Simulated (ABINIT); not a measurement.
# A GW chain in ABINIT: CsI (Pm-3m), part 2 of 3

Aim: the G0W0 gap of CsI (Pm-3m) on PBE with spin-orbit coupling, step by step.

ABINIT 10.8.3; PBE and many-body steps on it, plane waves. Known limits of the many-body steps: not at the basis limit; screening head approximate.

So far. Step 2 (Ground state): The gap is direct, at Γ.

## (3) Bands along the symmetry lines

Level of this step: DFT, PBE with spin-orbit coupling, plane waves, norm-conserving pseudopotentials (ABINIT).

Levels along a band path, at the cheap level, show where the edges lie and whether the meshes to come will hold them.

Input file run.abi:

```
acell 3*1.0 Angstrom
rprim 
  4.566700000000 0.000000000000 0.000000000000
  0.000000000000 4.566700000000 0.000000000000
  0.000000000000 0.000000000000 4.566700000000
ntypat 2
znucl 55 53
natom 2
typat 1 2
xred 
  0.000000000000 0.000000000000 0.000000000000
  0.500000000000 0.500000000000 0.500000000000
pp_dirpath "pseudos"
pseudos "Cs.upf, I.upf"
ecut 31
nspinor 2
iscf -2
irdden 1
kptopt 0
nkpt 26
kpt 
  0.00000000 0.00000000 0.00000000
  0.00000000 0.12500000 0.00000000
  0.00000000 0.25000000 0.00000000
  0.00000000 0.37500000 0.00000000
  0.00000000 0.50000000 0.00000000
  0.12500000 0.50000000 0.00000000
  0.25000000 0.50000000 0.00000000
  0.37500000 0.50000000 0.00000000
  0.50000000 0.50000000 0.00000000
  0.37500000 0.37500000 0.00000000
  0.25000000 0.25000000 0.00000000
  0.12500000 0.12500000 0.00000000
  0.00000000 0.00000000 0.00000000
  0.12500000 0.12500000 0.12500000
  0.25000000 0.25000000 0.25000000
  0.37500000 0.37500000 0.37500000
  0.50000000 0.50000000 0.50000000
  0.37500000 0.50000000 0.37500000
  0.25000000 0.50000000 0.25000000
  0.12500000 0.50000000 0.12500000
  0.00000000 0.50000000 0.00000000
  0.50000000 0.50000000 0.50000000
  0.50000000 0.50000000 0.37500000
  0.50000000 0.50000000 0.25000000
  0.50000000 0.50000000 0.12500000
  0.50000000 0.50000000 0.00000000
istwfk *1
nband 32
nbdbuf 6
tolwfr 1e-08
nstep 40
prtwf 0
prtvol 0
indata_prefix "in"
outdata_prefix "out"
tmpdata_prefix "tmp"
```

Started as:

```
> OMP_NUM_THREADS=1 mpirun -n 8 abinit run.abi > log
```

Numbers of over 12 decimals in the logs are rounded to 6 here.

The program printed:

```text
.Version 10.8.3 of ABINIT. v10.8.2 released Aug 2026.

 Symmetries : space group Pm -3 m (#221); Bravais cP (primitive cubic)
[... echo of the input left out ...]
== DATASET  1 ==================================================================
-   mpi_nproc: 8, omp_nthreads: 1 (-1 if OMP is not activated)

--- !DatasetInfo
iteration_state: {dtset: 1, }
dimensions: {natom: 2, nkpt: 26, mband: 32, nsppol: 1, nspinor: 2, nspden: 1, mpw: 5400, }
cutoff_energies: {ecut:  31.0, pawecutdg:  -1.0, }
electrons: {nelect:   1.60000000E+01, charge:   0.00000000E+00, occopt:   1.00000000E+00, tsmear:   1.00000000E-02, }

 Real(R)+Recip(G) space primitive vectors, cartesian coordinates (Bohr,Bohr^-1):
 R(1)=  8.6298123  0.0000000  0.0000000  G(1)=  0.1158774  0.0000000  0.0000000
 R(2)=  0.0000000  8.6298123  0.0000000  G(2)=  0.0000000  0.1158774  0.0000000
 R(3)=  0.0000000  0.0000000  8.6298123  G(3)=  0.0000000  0.0000000  0.1158774
 Unit cell volume ucvol=  6.4269371E+02 bohr^3
 Angles (23,13,12)=  9.00000000E+01  9.00000000E+01  9.00000000E+01 degrees

 getcut: wavevector=  0.0000  0.0000  0.0000  ngfft=  45  45  45
         ecut(hartree)=     31.000   => boxcut(ratio)=   2.03425

--- Pseudopotential description ------------------------------------------------
- Cs Generated using ONCVPSP code by D. R. Hamann
- 55.00000   9.00000  180418                  znucl, zion, pspdat
12 -101130 3 -1 2414                          pspcod,pspxc,lmax,lloc,mmax
     nproj     2     4     4     2
     spin-orbit psp
        nprojso     4     4     4
  pspatm : epsatm=   22.81320947
         --- l  ekb(1:nproj) -->
             0    0.755064    6.175688
             1    6.245935    0.791463    0.024011    0.000130
             2    3.752012    0.910315    0.004014    0.000066
             3   -9.261955   -2.551545
  spin-orbit 1   -0.603740    0.408837    0.110243   -0.002269
  spin-orbit 2    0.149627   -0.067521    0.022360   -0.001784
  spin-orbit 3    0.009363    0.004775   -0.000201   -0.000044
 pspatm: atomic psp has been read  and splines computed

- I Generated using ONCVPSP code by D. R. Hamann
- 53.00000   7.00000  180423                  znucl, zion, pspdat
12 -101130 2 -1 1210                          pspcod,pspxc,lmax,lloc,mmax
     nproj     2     4     4     0
     spin-orbit psp
        nprojso     4     4     0
  pspatm : epsatm=   19.15675463
         --- l  ekb(1:nproj) -->
             0    0.912828    5.952026
             1    3.997763    0.747877    0.008227    0.000022
             2    4.180861    0.714097    0.003511    0.000039
  spin-orbit 1   -0.419626    0.211238    0.050102   -0.000483
  spin-orbit 2    0.305294   -0.042129    0.013865   -0.001013
 pspatm: atomic psp has been read  and splines computed

--------------------------------------------------------------------------------

================================================================================
[...]
4.3518E-01  4.3518E-01
 Non-SCF case, kpt    3 (  0.00000  0.25000  0.00000), residuals and eigenvalues=
[...]
4.2303E-01  4.2309E-01
[...]
Non-SCF case, kpt   25 (  0.50000  0.50000  0.12500), residuals and eigenvalues=
[...]
4.0662E-01  4.0662E-01
 Non-SCF case, kpt   26 (  0.50000  0.50000  0.00000), residuals and eigenvalues=
[...]
2.3197E-01  2.3197E-01  2.7499E-01  2.7499E-01  2.7579E-01  2.7579E-01
  4.0190E-01  4.0190E-01  4.0273E-01  4.0273E-01  4.0571E-01  4.0571E-01
  4.0596E-01  4.0596E-01

--- !ResultsGS
iteration_state: {dtset: 1, }
comment   : Summary of ground state results
lattice_vectors:
- [  8.6298123,   0.0000000,   0.0000000, ]
- [  0.0000000,   8.6298123,   0.0000000, ]
- [  0.0000000,   0.0000000,   8.6298123, ]
lattice_lengths: [   8.62981,    8.62981,    8.62981, ]
lattice_angles: [ 90.000,  90.000,  90.000, ] # degrees, (23, 13, 12)
lattice_volume:   6.4269371E+02
convergence: {deltae:  0.000E+00, res2:  0.000E+00, residm:  9.995E-09, diffor:  0.000E+00, }
etotal    :  -3.64503516E+01
entropy   :   0.00000000E+00
fermie    :   5.97776209E-02
cartesian_stress_tensor: null
pressure_GPa: null
xred      :
- [  0.0000E+00,   0.0000E+00,   0.0000E+00, Cs]
- [  5.0000E-01,   5.0000E-01,   5.0000E-01,  I]
cartesian_forces: null
force_length_stats: {min: null, max: null, mean: null, }

 Integrated electronic density in atomic spheres:
 ------------------------------------------------
 Atom  Sphere_radius  Integrated_density
    1        2.00000          4.46341860
    2        2.00000          2.89677651
================================================================================

 ----iterations are completed or convergence reached----

 Mean square residual over all n,k,spin=   70.182E-10; max=  99.948E-10
 reduced coordinates (array xred) for    2 atoms
       0.000000000000      0.000000000000      0.000000000000
       0.500000000000      0.500000000000      0.500000000000

 cartesian coordinates (angstrom) at end:
    1      0.000000     0.000000     0.000000
    2      2.283350     2.283350     2.283350
 length scales=  1.889726125908  1.889726125908  1.889726125908 bohr
              =  1.000000000000  1.000000000000  1.000000000000 angstroms
 prteigrs : about to open file out_EIG
 Eigenvalues (hartree) for nkpt=  26  k points:
 kpt#   1, nband= 32, wtk=  1.00000, kpt=  0.0000  0.0000  0.0000 (reduced coord)
[...]
kpt#   2, nband= 32, wtk=  1.00000, kpt=  0.0000  0.1250  0.0000 (reduced coord)
[...]
kpt#   3, nband= 32, wtk=  1.00000, kpt=  0.0000  0.2500  0.0000 (reduced coord)
[...]
kpt#  25, nband= 32, wtk=  1.00000, kpt=  0.5000  0.5000  0.1250 (reduced coord)
[...]
kpt#  26, nband= 32, wtk=  1.00000, kpt=  0.5000  0.5000  0.0000 (reduced coord)
[...]
0.20698    0.20698    0.23197    0.23197    0.27499    0.27499    0.27579    0.27579
   0.40190    0.40190    0.40273    0.40273    0.40571    0.40571    0.40596    0.40596

== END DATASET(S) ==============================================================
================================================================================

 -outvars: echo values of variables after computation  --------
            nband          32
             nkpt          26
          spgroup         221
 [... the other variables as echoed above ...]

 Calculation completed.
```

Run time: 31 s. Hardware: 8 MPI ranks of AMD EPYC 9B45 (Zen 5), shared host; peak memory 0.75 GiB; 4.1 min of CPU time.

This step gave:

- gap: 3.638 eV
- k of the valence top: 0, 0, 0
- k of the conduction bottom: 0, 0, 0
- least direct gap: 3.638 eV

The gap is 3.638 eV, as in the run before at this level.

The electronic bands at the labelled points (eV, zero at the top of the highest filled band; v1 is the highest filled band, c1 the lowest empty one):

| point | v4 | v3 | v2 | v1 | c1 | c2 | c3 | c4 |
| --- | --- | --- | --- | --- | --- | --- | --- | --- |
| Γ | 0.00 | 0.00 | 0.00 | 0.00 | 3.64 | 3.64 | 3.94 | 3.94 |
| halfway | -0.51 | -0.51 | -0.09 | -0.09 | 4.31 | 4.31 | 4.75 | 4.75 |
| X | -0.71 | -0.71 | -0.18 | -0.18 | 4.97 | 4.97 | 6.24 | 6.24 |
| halfway | -0.83 | -0.83 | -0.22 | -0.22 | 4.71 | 4.71 | 5.28 | 5.28 |
| M | -0.90 | -0.90 | -0.12 | -0.12 | 4.01 | 4.01 | 4.69 | 4.69 |
| halfway | -0.72 | -0.72 | -0.21 | -0.21 | 4.77 | 4.77 | 4.99 | 4.99 |
| Γ | 0.00 | 0.00 | 0.00 | 0.00 | 3.64 | 3.64 | 3.94 | 3.94 |
| halfway | -0.73 | -0.73 | -0.65 | -0.65 | 5.68 | 5.68 | 5.78 | 5.78 |
| R | -1.32 | -1.32 | -1.32 | -1.32 | 6.63 | 6.63 | 7.07 | 7.07 |
| halfway | -0.98 | -0.98 | -0.57 | -0.57 | 5.25 | 5.25 | 5.59 | 5.59 |
| X | -0.71 | -0.71 | -0.18 | -0.18 | 4.97 | 4.97 | 6.24 | 6.24 |
| jump to R | -1.32 | -1.32 | -1.32 | -1.32 | 6.63 | 6.63 | 7.07 | 7.07 |
| halfway | -1.11 | -1.11 | -0.82 | -0.82 | 5.11 | 5.11 | 6.11 | 6.11 |
| M | -0.90 | -0.90 | -0.12 | -0.12 | 4.01 | 4.01 | 4.69 | 4.69 |

## (4) Empty states on the mesh, 4×4×4 mesh, 204 bands

The sums over transitions need many empty states on a uniform mesh; this step solves for them.

Input file run.abi:

```
acell 3*1.0 Angstrom
rprim 
  4.566700000000 0.000000000000 0.000000000000
  0.000000000000 4.566700000000 0.000000000000
  0.000000000000 0.000000000000 4.566700000000
ntypat 2
znucl 55 53
natom 2
typat 1 2
xred 
  0.000000000000 0.000000000000 0.000000000000
  0.500000000000 0.500000000000 0.500000000000
pp_dirpath "pseudos"
pseudos "Cs.upf, I.upf"
ecut 31
nspinor 2
ngkpt 4 4 4
nshiftk 1
shiftk 0 0 0
kptopt 1
chksymbreak 0
iscf -2
irdden 1
istwfk *1
nband 204
nbdbuf 18
tolwfr 1e-09
nstep 60
prtvol 0
indata_prefix "in"
outdata_prefix "out"
tmpdata_prefix "tmp"
```

The program printed:

```text
.Version 10.8.3 of ABINIT. v10.8.2 released Aug 2026.

 Symmetries : space group Pm -3 m (#221); Bravais cP (primitive cubic)
[... echo of the input left out ...]
== DATASET  1 ==================================================================
-   mpi_nproc: 8, omp_nthreads: 1 (-1 if OMP is not activated)
-    --> not optimal distribution: autoparal keyword recommended in input file <--

--- !DatasetInfo
iteration_state: {dtset: 1, }
dimensions: {natom: 2, nkpt: 10, mband: 204, nsppol: 1, nspinor: 2, nspden: 1, mpw: 5400, }
cutoff_energies: {ecut:  31.0, pawecutdg:  -1.0, }
electrons: {nelect:   1.60000000E+01, charge:   0.00000000E+00, occopt:   1.00000000E+00, tsmear:   1.00000000E-02, }

 Real(R)+Recip(G) space primitive vectors, cartesian coordinates (Bohr,Bohr^-1):
 R(1)=  8.6298123  0.0000000  0.0000000  G(1)=  0.1158774  0.0000000  0.0000000
 R(2)=  0.0000000  8.6298123  0.0000000  G(2)=  0.0000000  0.1158774  0.0000000
 R(3)=  0.0000000  0.0000000  8.6298123  G(3)=  0.0000000  0.0000000  0.1158774
 Unit cell volume ucvol=  6.4269371E+02 bohr^3
 Angles (23,13,12)=  9.00000000E+01  9.00000000E+01  9.00000000E+01 degrees

 getcut: wavevector=  0.0000  0.0000  0.0000  ngfft=  45  45  45
         ecut(hartree)=     31.000   => boxcut(ratio)=   2.03425

--- Pseudopotential description ------------------------------------------------
- Cs Generated using ONCVPSP code by D. R. Hamann
- 55.00000   9.00000  180418                  znucl, zion, pspdat
12 -101130 3 -1 2414                          pspcod,pspxc,lmax,lloc,mmax
     nproj     2     4     4     2
     spin-orbit psp
        nprojso     4     4     4
  pspatm : epsatm=   22.81320947
         --- l  ekb(1:nproj) -->
             0    0.755064    6.175688
             1    6.245935    0.791463    0.024011    0.000130
             2    3.752012    0.910315    0.004014    0.000066
             3   -9.261955   -2.551545
  spin-orbit 1   -0.603740    0.408837    0.110243   -0.002269
  spin-orbit 2    0.149627   -0.067521    0.022360   -0.001784
  spin-orbit 3    0.009363    0.004775   -0.000201   -0.000044
 pspatm: atomic psp has been read  and splines computed

- I Generated using ONCVPSP code by D. R. Hamann
- 53.00000   7.00000  180423                  znucl, zion, pspdat
12 -101130 2 -1 1210                          pspcod,pspxc,lmax,lloc,mmax
     nproj     2     4     4     0
     spin-orbit psp
        nprojso     4     4     0
  pspatm : epsatm=   19.15675463
         --- l  ekb(1:nproj) -->
             0    0.912828    5.952026
             1    3.997763    0.747877    0.008227    0.000022
             2    4.180861    0.714097    0.003511    0.000039
  spin-orbit 1   -0.419626    0.211238    0.050102   -0.000483
  spin-orbit 2    0.305294   -0.042129    0.013865   -0.001013
 pspatm: atomic psp has been read  and splines computed

--------------------------------------------------------------------------------

================================================================================
 prteigrs : about to open file out_EIG
 Non-SCF case, kpt    1 (  0.00000  0.00000  0.00000), residuals and eigenvalues=
  4.61E-10  7.76E-10  1.66E-10  2.86E-10  2.24E-10  6.72E-10  3.10E-10  3.71E-10
  5.49E-10  8.24E-10  3.81E-10  8.12E-10  2.86E-10  3.95E-10  5.46E-10  9.62E-10
  2.18E-10  2.83E-10  1.77E-10  2.30E-10  3.74E-10  3.88E-10  1.23E-10  1.70E-10
[...]
4.42E-05  5.24E-05  3.69E-05  1.37E-04
 -6.9703E-01 -6.9703E-01 -3.4006E-01 -3.4006E-01 -2.5095E-01 -2.5095E-01
 -1.9076E-01 -1.9076E-01 -1.9076E-01 -1.9076E-01  2.0918E-02  2.0918E-02
  5.9778E-02  5.9778E-02  5.9778E-02  5.9778E-02  1.9348E-01  1.9348E-01
[...]
1.9934E+00  1.9936E+00  1.9981E+00  1.9998E+00  2.0053E+00  2.0053E+00
  2.0056E+00  2.0057E+00  2.0061E+00  2.0067E+00  2.0101E+00  2.0117E+00
 prteigrs : prtvol=0 or 1, do not print more k-points.

--- !ResultsGS
iteration_state: {dtset: 1, }
comment   : Summary of ground state results
lattice_vectors:
- [  8.6298123,   0.0000000,   0.0000000, ]
- [  0.0000000,   8.6298123,   0.0000000, ]
- [  0.0000000,   0.0000000,   8.6298123, ]
lattice_lengths: [   8.62981,    8.62981,    8.62981, ]
lattice_angles: [ 90.000,  90.000,  90.000, ] # degrees, (23, 13, 12)
lattice_volume:   6.4269371E+02
convergence: {deltae:  0.000E+00, res2:  0.000E+00, residm:  9.997E-10, diffor:  0.000E+00, }
etotal    :  -3.64503516E+01
entropy   :   0.00000000E+00
fermie    :   5.97776209E-02
cartesian_stress_tensor: null
pressure_GPa: null
xred      :
- [  0.0000E+00,   0.0000E+00,   0.0000E+00, Cs]
- [  5.0000E-01,   5.0000E-01,   5.0000E-01,  I]
cartesian_forces: null
force_length_stats: {min: null, max: null, mean: null, }

 Integrated electronic density in atomic spheres:
 ------------------------------------------------
 Atom  Sphere_radius  Integrated_density
    1        2.00000          4.46341860
    2        2.00000          2.89677651
================================================================================

 ----iterations are completed or convergence reached----

 Mean square residual over all n,k,spin=   51.297E-11; max=  99.966E-11
 reduced coordinates (array xred) for    2 atoms
       0.000000000000      0.000000000000      0.000000000000
       0.500000000000      0.500000000000      0.500000000000

 cartesian coordinates (angstrom) at end:
    1      0.000000     0.000000     0.000000
    2      2.283350     2.283350     2.283350
 length scales=  1.889726125908  1.889726125908  1.889726125908 bohr
              =  1.000000000000  1.000000000000  1.000000000000 angstroms
 prteigrs : about to open file out_EIG
 Eigenvalues (hartree) for nkpt=  10  k points:
 kpt#   1, nband=204, wtk=  0.01563, kpt=  0.0000  0.0000  0.0000 (reduced coord)
[...]
1.91913    1.91913    1.93364    1.93364    1.93364    1.93364    1.93630    1.93630
   1.99342    1.99355    1.99811    1.99983    2.00525    2.00532    2.00558    2.00572
   2.00605    2.00672    2.01012    2.01167
 prteigrs : prtvol=0 or 1, do not print more k-points.

== END DATASET(S) ==============================================================
================================================================================

 -outvars: echo values of variables after computation  --------
            nband         204
             nkpt          10
          spgroup         221
 [... the other variables as echoed above ...]

 Calculation completed.
```

Elapsed: 3.1 min, on 8 MPI ranks; peak memory 0.96 GiB; 25 min of CPU time.

Numbers from this step:

```yaml
gap: 3.638 eV
k_of_the_valence_top: 0, 0, 0
k_of_the_conduction_bottom: 0, 0, 0
least_direct_gap: 3.638 eV
k_points_computed: 10
lowest_point_of_the_top_converged_band_above_the_valence_top: 45.46 eV
```

On this mesh the gap is 3.638 eV.

## (5) Screening, 4×4×4 mesh, 186 bands, screening to 119.7 eV

The RPA dielectric matrix is built and inverted for each q.

This step: RPA screening on PBE with spin-orbit coupling, plane waves, norm-conserving pseudopotentials.

run.abi: that of step 4 with these lines changed.

```diff
@@ -21,10 +21,11 @@
 chksymbreak 0
-iscf -2
-irdden 1
 istwfk *1
-nband 204
-nbdbuf 18
-tolwfr 1e-09
-nstep 60
-prtvol 0
+occopt 1
+irdwfk 1
+optdriver 3
+nband 186
+ecuteps 4.4
+inclvkb 0
+awtr 1
+symchi 1
 indata_prefix "in"
```

The program printed:

```text
.Version 10.8.3 of ABINIT. v10.8.2 released Aug 2026.

 Symmetries : space group Pm -3 m (#221); Bravais cP (primitive cubic)
[... echo of the input left out ...]
== DATASET  1 ==================================================================
-   mpi_nproc: 8, omp_nthreads: 1 (-1 if OMP is not activated)

--- !DatasetInfo
iteration_state: {dtset: 1, }
dimensions: {natom: 2, nkpt: 10, mband: 186, nsppol: 1, nspinor: 2, nspden: 1, mpw: 5400, }
cutoff_energies: {ecut:  31.0, pawecutdg:  -1.0, }
electrons: {nelect:   1.60000000E+01, charge:   0.00000000E+00, occopt:   1.00000000E+00, tsmear:   1.00000000E-02, }

 SCREENING: Calculation of the susceptibility and dielectric matrices

 Based on a program developped by R.W. Godby, V. Olevano, G. Onida, and L. Reining.
 Incorporated in ABINIT by V. Olevano, G.-M. Rignanese, and M. Torrent.
.Using double precision arithmetic ; gwpc =  8

[... cell and pseudopotentials left out ...]
--------------------------------------------------------------------------------

 ==== K-mesh for the wavefunctions ====
 Number of points in the irreducible wedge :    10
[... list of points left out ...]
 Together with 48 symmetry operations and time-reversal symmetry
 yields    64 points in the full Brillouin Zone.

 ==== Q-mesh for the screening function ====
 Number of points in the irreducible wedge :    10
[... list of points left out ...]
 Together with 48 symmetry operations and time-reversal symmetry
 yields    64 points in the full Brillouin Zone.

 setmesh: FFT mesh size selected  =    30x   30x   30
          total number of points  =        27000

 vcoul_init : cutoff-mode = AUXILIARY_FUNCTION
 q-points for optical limit:   1
     1)      0.000010    0.000020    0.000030

- screening: taking advantage of time-reversal symmetry
- Maximum band index for partially occupied states nbvw = 16
- Remaining bands to be divided among processors   nbcw = 170
- Number of bands treated by each node ~21

 Number of electrons calculated from density =   16.0000; Expected =   16.0000
 average of density, n =  0.024895
 r_s =    2.1245
 omega_plasma =   15.2200 [eV]

 calculating chi0 at frequencies [eV] :
  1    0.000000E+00    0.000000E+00
  2    0.000000E+00    1.521996E+01

--------------------------------------------------------------------------------
  q-point number  1        q = ( 0.000000, 0.000000, 0.000000) [r.l.u.]
--------------------------------------------------------------------------------
[... chi0 elements left out ...]
 For q-point:  0.000010 0.000020 0.000030
  dielectric constant =   2.8177
  dielectric constant without local fields =   3.3600

  Average fulfillment of the sum rule on Im[epsilon] for q-point    1 :     84.79  [%]
[... wings left out ...]
  q-point number  2        q = ( 0.250000, 0.000000, 0.000000) [r.l.u.]
--------------------------------------------------------------------------------
[... chi0 elements left out ...]
  Average fulfillment of the sum rule on Im[epsilon] for q-point    2 :    101.60  [%]

 [... 8 further q-points ...]
```

Elapsed: 51 s, on 8 MPI ranks; peak memory 3.7 GiB.

Numbers from this step:

```yaml
eps_infinity_with_local_fields_on_this_mesh_along_the_program_s_q_direction: 2.818
the_same_without_local_fields: 3.36
plasma_frequency: 15.22 eV
plane_waves_in_the_screening_matrix: 257
```

Local fields lower ε∞ by 16 %.

(Part 2 of 3 ends here.)

[Paths, hosts, dates, memory and timing lines, banners, echoed tables and standing remarks are left out of the program output.]

[Logs are printed without paths, hosts, clocks, repeated set-up lines and the standing remarks that a program may print on its own settings, such as how far it seeks lower states.]

[Runs of the session that timed out or met a known fault of the program may be left out.]

[Hosts, paths, dates, database ids (printed as entryN), source tags and the programs' standing remarks are cut or masked in the printed files.]

[G0W0 gaps are taken among the corrected bands and points alone; a level outside them can change the order at an edge.]

[Where the unnamed code stands beside ABINIT at settings called matched, ABINIT's density can come from a denser mesh and the files from another edition; pairs whose starting gaps differed by over 0.03 eV were left out, so agreement reads better than it is.]
